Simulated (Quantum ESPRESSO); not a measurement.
# HoP: parallel and opposed starts

Does HoP prefer parallel or opposed moments, or none?

Method: PBE with U = 7.5 eV on Ho f (atomic projectors); plane waves with SSSP 1.3 efficiency PBE potentials, no spin-orbit coupling, in Quantum ESPRESSO 7.5.

### Step 1. Starting point

Symmetry: Fm-3m, No. 225, cubic system. The conventional cell has a = 5.620 Å, b = 5.620 Å, c = 5.620 Å, α = 90.00°, β = 90.00°, γ = 90.00°. Nearest to Ho lie 6 P at 2.81 Å. Nearest to P lie 6 Ho at 2.81 Å. Farther neighbours are not listed.

Structure file:

```cif
data_structure
_symmetry_space_group_name_H-M 'P 1'
_symmetry_Int_Tables_number 1
_cell_length_a 3.9739
_cell_length_b 3.9739
_cell_length_c 3.9739
_cell_angle_alpha 60.000
_cell_angle_beta 60.000
_cell_angle_gamma 60.000
_cell_volume 44.38
loop_
_atom_site_label
_atom_site_type_symbol
_atom_site_fract_x
_atom_site_fract_y
_atom_site_fract_z
_atom_site_occupancy
Ho1 Ho 0.00000 0.00000 0.00000 1
P2 P 0.50000 0.50000 0.50000 1
```

The cell comes from the Crystallography Open Database.

The settings of this session are cheaper than careful work needs (see the inputs), so it shows what such settings give, not the properties of the crystal.

### Step 2. Start 1: ferro +

The signs are those of the starting moments on the seeded atoms, the atoms that are given a moment.

pw.in

```
&CONTROL
  calculation = 'scf'
  prefix = 'pwscf'
  outdir = './tmp'
  pseudo_dir = './pseudo'
  disk_io = 'nowf'
  tprnfor = .true.
  tstress = .true.
/
&SYSTEM
  ibrav = 0
  nat = 2
  ntyp = 2
  ecutwfc = 50
  ecutrho = 400
  nbnd = 22
  occupations = 'smearing'
  smearing = 'fd'
  degauss = 0.03674932
  nspin = 2
  starting_magnetization(1) = 0.1905
  starting_magnetization(2) = 0
/
&ELECTRONS
  conv_thr = 4d-09
  electron_maxstep = 150
  mixing_beta = 0.3
/
ATOMIC_SPECIES
Ho    164.9303 Ho.paw.z_21.atompaw.wentzcovitch.v1.2.upf
P      30.9738 P.pbe-n-rrkjus_psl.1.0.0.UPF
CELL_PARAMETERS bohr
   0.0000000000    5.3101304102    5.3101304102
   5.3101304102    0.0000000000    5.3101304102
   5.3101304102    5.3101304102    0.0000000000
ATOMIC_POSITIONS crystal
Ho      0.0000000000    0.0000000000    0.0000000000
P       0.5000000000    0.5000000000    0.5000000000
K_POINTS automatic
8 8 8 0 0 0
HUBBARD {atomic}
U Ho-4f 7.5000
```

Run with:

```console
OMP_NUM_THREADS=1 mpirun -n 2 pw.x -nk 2 -in pw.in > pw.out
```

The program printed:

```text
Program PWSCF v.7.5 starts

     file Ho.paw.z_21.atompaw.wentzcovitch.v1.2.upf: wavefunction(s)  6S 0P 5D 0D 4F 0F renormalized
     Message from routine setup:
     using ibrav=0 with symmetry is DISCOURAGED, use correct ibrav instead

     K-points division:     npool     =       2
     Subspace diagonalization in iterative solution of the eigenvalue problem:

     G-vector sticks info
     --------------------
     sticks:   dense  smooth     PW     G-vecs:    dense   smooth      PW
     Sum        1555     769    241                40533    14331    2421

     Using Slab Decomposition

     bravais-lattice index     =            0
     lattice parameter (alat)  =       7.5097  a.u.
     unit-cell volume          =     299.4646 (a.u.)^3
     number of atoms/cell      =            2
     number of atomic types    =            2
     number of electrons       =        26.00
     number of Kohn-Sham states=           22
     kinetic-energy cutoff     =      50.0000  Ry
     charge density cutoff     =     400.0000  Ry
     scf convergence threshold =      4.0E-09
     mixing beta               =       0.3000
     number of iterations used =            8  plain     mixing
     Exchange-correlation= PBE
                           (   1   4   3   4   0   0   0)
     Hubbard projectors: atomic
     Hubbard parameters of DFT+U (Dudarev formulation) in eV:
     U(Ho-4f) =  7.5000

     Internal variables: lda_plus_u =T, lda_plus_u_kind = 0

     Internal variables: orbital_resolved =F, hub_pot_fix =F, apply_U = F

     celldm(1)=   7.509658  celldm(2)=   0.000000  celldm(3)=   0.000000
     celldm(4)=   0.000000  celldm(5)=   0.000000  celldm(6)=   0.000000

     crystal axes: (cart. coord. in units of alat)
               a(1) = (   0.000000   0.707107   0.707107 )
               a(2) = (   0.707107   0.000000   0.707107 )
               a(3) = (   0.707107   0.707107   0.000000 )

     reciprocal axes: (cart. coord. in units 2 pi/alat)
               b(1) = ( -0.707107  0.707107  0.707107 )
               b(2) = (  0.707107 -0.707107  0.707107 )
               b(3) = (  0.707107  0.707107 -0.707107 )

     PseudoPot. # 1 for Ho read from file:
     Ho.paw.z_21.atompaw.wentzcovitch.v1.2.upf
     Pseudo is Projector augmented-wave + core cor, Zval = 21.0
     Generated using ATOMPAW code
     Shape of augmentation charge: BESSEL
     Using radial grid of 1114 points,  8 beta functions with:
                l(1) =   0
                l(2) =   0
                l(3) =   1
                l(4) =   1
                l(5) =   2
                l(6) =   2
                l(7) =   3
                l(8) =   3
     Q(r) pseudized with 0 coefficients

     PseudoPot. # 2 for P  read from file:
     P.pbe-n-rrkjus_psl.1.0.0.UPF
     Pseudo is Ultrasoft + core correction, Zval =  5.0
     Generated using "atomic" code by A. Dal Corso  v.5.1
     Using radial grid of 1147 points,  6 beta functions with:
                l(1) =   0
                l(2) =   0
                l(3) =   1
                l(4) =   1
                l(5) =   2
                l(6) =   2
     Q(r) pseudized with 0 coefficients

     atomic species   valence    mass     pseudopotential
     Ho               21.00   164.93030     Ho( 1.00)
     P                 5.00    30.97380     P ( 1.00)

     Starting magnetic structure
     atomic species   magnetization
     Ho              0.191
     P               0.000

     48 Sym. Ops., with inversion, found

   Cartesian axes

     site n.     atom                  positions (alat units)
         1        Ho     tau(   1) = (   0.0000000   0.0000000   0.0000000  )
         2        P      tau(   2) = (   0.7071068   0.7071068   0.7071068  )

     number of k points=    29  Fermi-Dirac smearing, width (Ry)=  0.0367
                       cart. coord. in units 2pi/alat
        k(    1) = (   0.0000000   0.0000000   0.0000000), wk =   0.0019531
        k(    2) = (   0.0883883   0.0883883  -0.0883883), wk =   0.0156250
        k(    3) = (   0.1767767   0.1767767  -0.1767767), wk =   0.0156250
        k(    4) = (   0.2651650   0.2651650  -0.2651650), wk =   0.0156250
        k(    5) = (  -0.3535534  -0.3535534   0.3535534), wk =   0.0078125
        [... 24 further k-points ...]

     Dense  grid:    40533 G-vectors     FFT dimensions: (  48,  48,  48)

     Smooth grid:    14331 G-vectors     FFT dimensions: (  36,  36,  36)

     Generating pointlists ...
     new r_m :   0.2917 (alat units)  2.1904 (a.u.) for type    1
     new r_m :   0.2917 (alat units)  2.1904 (a.u.) for type    2

     Initial potential from superposition of free atoms

     starting charge      25.9956, renormalised to      26.0000

     STARTING HUBBARD OCCUPATIONS:

     =================== HUBBARD OCCUPATIONS ===================
     ------------------------ ATOM    1 ------------------------
     Tr[ns(  1)] (up, down, total) =   7.00000  3.00000 10.00000
     Atomic magnetic moment for atom   1 =   4.00000
     [... lines left out ...]
     Number of occupied Hubbard levels =   10.0000

     Atomic wfc used for Hubbard projectors are NOT orthogonalized

     Starting wfcs are   36 randomized atomic wfcs
     Checking if some PAW data can be deallocated...

     Self-consistent Calculation

     iteration #  1     ecut=    50.00 Ry     beta= 0.30
     Davidson diagonalization with overlap
     ethr =  1.00E-02,  avg # of iterations =  7.0

     =================== HUBBARD OCCUPATIONS ===================
     ------------------------ ATOM    1 ------------------------
     Tr[ns(  1)] (up, down, total) =   7.01143  3.61919 10.63062
     Atomic magnetic moment for atom   1 =   3.39224
     [... lines left out ...]
     Number of occupied Hubbard levels =   10.6306

     Threshold (ethr) on eigenvalues was too large:
     Diagonalizing with lowered threshold

     Davidson diagonalization with overlap
     ethr =  5.02E-04,  avg # of iterations =  2.6

     total energy              =    -843.43798471 Ry
     estimated scf accuracy    <       0.12660102 Ry

     total magnetization       =     3.58 Bohr mag/cell
     absolute magnetization    =     3.60 Bohr mag/cell

     iteration #  2     ecut=    50.00 Ry     beta= 0.30
     Davidson diagonalization with overlap
     ethr =  4.87E-04,  avg # of iterations =  2.1

     total energy              =    -843.46112973 Ry
     estimated scf accuracy    <       0.39324844 Ry

     total magnetization       =     4.29 Bohr mag/cell
     absolute magnetization    =     4.37 Bohr mag/cell

     iteration #  3     ecut=    50.00 Ry     beta= 0.30
     Davidson diagonalization with overlap
     ethr =  4.87E-04,  avg # of iterations =  1.2

     total energy              =    -843.50640134 Ry
     estimated scf accuracy    <       0.04104441 Ry

     total magnetization       =     3.83 Bohr mag/cell
     absolute magnetization    =     3.88 Bohr mag/cell

     [... further iterations left out ...]

     iteration # 15     ecut=    50.00 Ry     beta= 0.30
     Davidson diagonalization with overlap
     ethr =  6.79E-09,  avg # of iterations =  2.5

     total energy              =    -843.51081995 Ry
     estimated scf accuracy    <       0.00000006 Ry

     total magnetization       =     3.79 Bohr mag/cell
     absolute magnetization    =     3.81 Bohr mag/cell

     iteration # 16     ecut=    50.00 Ry     beta= 0.30
     Davidson diagonalization with overlap
     ethr =  2.43E-10,  avg # of iterations =  3.0

     total energy              =    -843.51081995 Ry
     estimated scf accuracy    <       0.00000013 Ry

     total magnetization       =     3.79 Bohr mag/cell
     absolute magnetization    =     3.81 Bohr mag/cell

     iteration # 17     ecut=    50.00 Ry     beta= 0.30
     Davidson diagonalization with overlap
     ethr =  2.43E-10,  avg # of iterations =  1.9

     total energy              =    -843.51081998 Ry
     estimated scf accuracy    <          9.5E-09 Ry

     total magnetization       =     3.79 Bohr mag/cell
     absolute magnetization    =     3.81 Bohr mag/cell

     iteration # 18     ecut=    50.00 Ry     beta= 0.30
     Davidson diagonalization with overlap
     ethr =  3.65E-11,  avg # of iterations =  2.0

     Magnetic moment per site  (integrated on atomic sphere of radius R)
     atom   1 (R=0.292)  charge= 18.4288  magn=  3.7798
     atom   2 (R=0.292)  charge=  4.0118  magn= -0.0115

     End of self-consistent calculation

     =================== HUBBARD OCCUPATIONS ===================
     ------------------------ ATOM    1 ------------------------
     Tr[ns(  1)] (up, down, total) =   7.01208  3.27441 10.28649
     Atomic magnetic moment for atom   1 =   3.73767
     [... lines left out ...]
     Number of occupied Hubbard levels =   10.2865

     [... lines left out ...]
     the Fermi energy is    11.7706 ev

!    total energy              =    -843.51081999 Ry
     estimated scf accuracy    <          6.3E-10 Ry
     smearing contrib. (-TS)   =      -0.21433632 Ry
     internal energy E=F+TS    =    -843.29648366 Ry

     The total energy is F=E-TS. E is the sum of the following terms:
     one-electron contribution =    -217.63992150 Ry
     hartree contribution      =     116.57374706 Ry
     xc contribution           =     -34.96547753 Ry
     ewald contribution        =    -222.72425060 Ry
     Hubbard energy            =       0.47699551 Ry
     one-center paw contrib.   =    -485.01757661 Ry

     total magnetization       =     3.79 Bohr mag/cell
     absolute magnetization    =     3.81 Bohr mag/cell

     convergence has been achieved in  18 iterations

     Forces acting on atoms (cartesian axes, Ry/au):

     atom    1 type  1   force =     0.00000000    0.00000000    0.00000000
     atom    2 type  2   force =    -0.00000000   -0.00000000    0.00000000

     Total force =     0.000000     Total SCF correction =     0.000000

     Computing stress (Cartesian axis) and pressure

          total   stress  (Ry/bohr**3)                   (kbar)     P=       35.48
   0.00024117  -0.00000000  -0.00000000           35.48       -0.00       -0.00
  -0.00000000   0.00024117  -0.00000000           -0.00       35.48       -0.00
  -0.00000000  -0.00000000   0.00024117           -0.00       -0.00       35.48

=------------------------------------------------------------------------------=
   JOB DONE.
=------------------------------------------------------------------------------=
```

The job ended after 70 s (2 MPI ranks of Arm Neoverse V2, shared host; peak memory 0.55 GiB; 2.3 min of CPU time).

Spin moment in the atom's sphere by atom:

| atom | spin moment in the atom's sphere (μB) |
| --- | --- |
| Ho1 | 3.78 |
| P2 | -0.01 |

This step gave:

```yaml
smearing_term_ts: 2.916 eV
pressure: 3.548 GPa
magnetization: 3.786 μB
absolute_magnetization: 3.812 μB
final_state: ferromagnetic
```

### Step 3. Start 2: antiferro q=(0,1/2,1/2) +−

This order needs a doubled cell of 4 atoms. The wavevector q is in fractions of the reciprocal vectors of the crystal's primitive cell, as the cells of these inputs are built from it; moments change sign between cells as cos(2π q·R).

pw.in

```
&CONTROL
  calculation = 'scf'
  prefix = 'pwscf'
  outdir = './tmp'
  pseudo_dir = './pseudo'
  disk_io = 'nowf'
  tprnfor = .true.
  tstress = .true.
/
&SYSTEM
  ibrav = 0
  nat = 4
  ntyp = 3
  ecutwfc = 50
  ecutrho = 400
  nbnd = 35
  occupations = 'smearing'
  smearing = 'fd'
  degauss = 0.03674932
  nspin = 2
  starting_magnetization(1) = 0.1905
  starting_magnetization(2) = -0.1905
  starting_magnetization(3) = 0
/
&ELECTRONS
  conv_thr = 8d-09
  electron_maxstep = 150
  mixing_beta = 0.3
/
ATOMIC_SPECIES
Ho1   164.9303 Ho.paw.z_21.atompaw.wentzcovitch.v1.2.upf
Ho2   164.9303 Ho.paw.z_21.atompaw.wentzcovitch.v1.2.upf
P      30.9738 P.pbe-n-rrkjus_psl.1.0.0.UPF
CELL_PARAMETERS bohr
   0.0000000000    5.3101304102    5.3101304102
  10.6202608204    0.0000000000   10.6202608204
  10.6202608204    5.3101304102    5.3101304102
ATOMIC_POSITIONS crystal
Ho1     0.0000000000    0.0000000000    0.0000000000
Ho2     0.0000000000    0.5000000000    0.0000000000
P       0.5000000000    0.0000000000    0.5000000000
P       0.5000000000    0.5000000000    0.5000000000
K_POINTS automatic
8 4 8 0 0 0
HUBBARD {atomic}
U Ho1-4f 7.5000
U Ho2-4f 7.5000
```

The program printed:

```text
     [... lines left out ...]
Program PWSCF v.7.5 starts
     [... lines left out ...]
     number of atoms/cell      =            4
     [... lines left out ...]
     number of electrons       =        52.00
     number of Kohn-Sham states=           35
     kinetic-energy cutoff     =      50.0000  Ry
     charge density cutoff     =     400.0000  Ry
     scf convergence threshold =      8.0E-09
     [... lines left out ...]
     16 Sym. Ops., with inversion, found
     [... lines left out ...]
     number of k points=    39  Fermi-Dirac smearing, width (Ry)=  0.0367
     [... lines left out ...]
     iteration # 80     ecut=    50.00 Ry     beta= 0.30
     [... lines left out ...]
[key lines of the parts left out:]
total energy              =   -1687.09667963 Ry
total magnetization       =    -0.02 Bohr mag/cell
```

Run time: 19 min. Hardware: 2 MPI ranks; peak memory 1.2 GiB.

Residual by cycle:

cycle, log10 residual and a bar from the least value:
```
        1        0.9 ##############################
        8        0.5 ############################
       15       -0.2 ######################
       22       -0.2 ######################
       29       -0.4 #####################
       36       -0.6 ####################
       44       -2.4 ########
       51       -2.5 #######
       58       -2.4 ########
       65       -2.3 ########
       72       -3.2 ##
       79       -3.6
```

The run was cut off at its time limit.

After 79 cycles the residual stands at 2.5e-4.

[end of part 1 of 2]

[Logs and program files are shortened in this print: banners, set-up blocks, solver, clock and traceback lines can be left out without a mark of their own.]

[Logs are printed without paths, hosts, clocks, repeated set-up lines and the standing remarks that a program may print on its own settings, such as how far it seeks lower states.]

[Hosts, paths, dates, database ids (printed as entryN), source tags and the programs' standing remarks are cut or masked in the printed files.]

[Where a cell is said to come from a database of computed structures, the database is the Materials Project.]
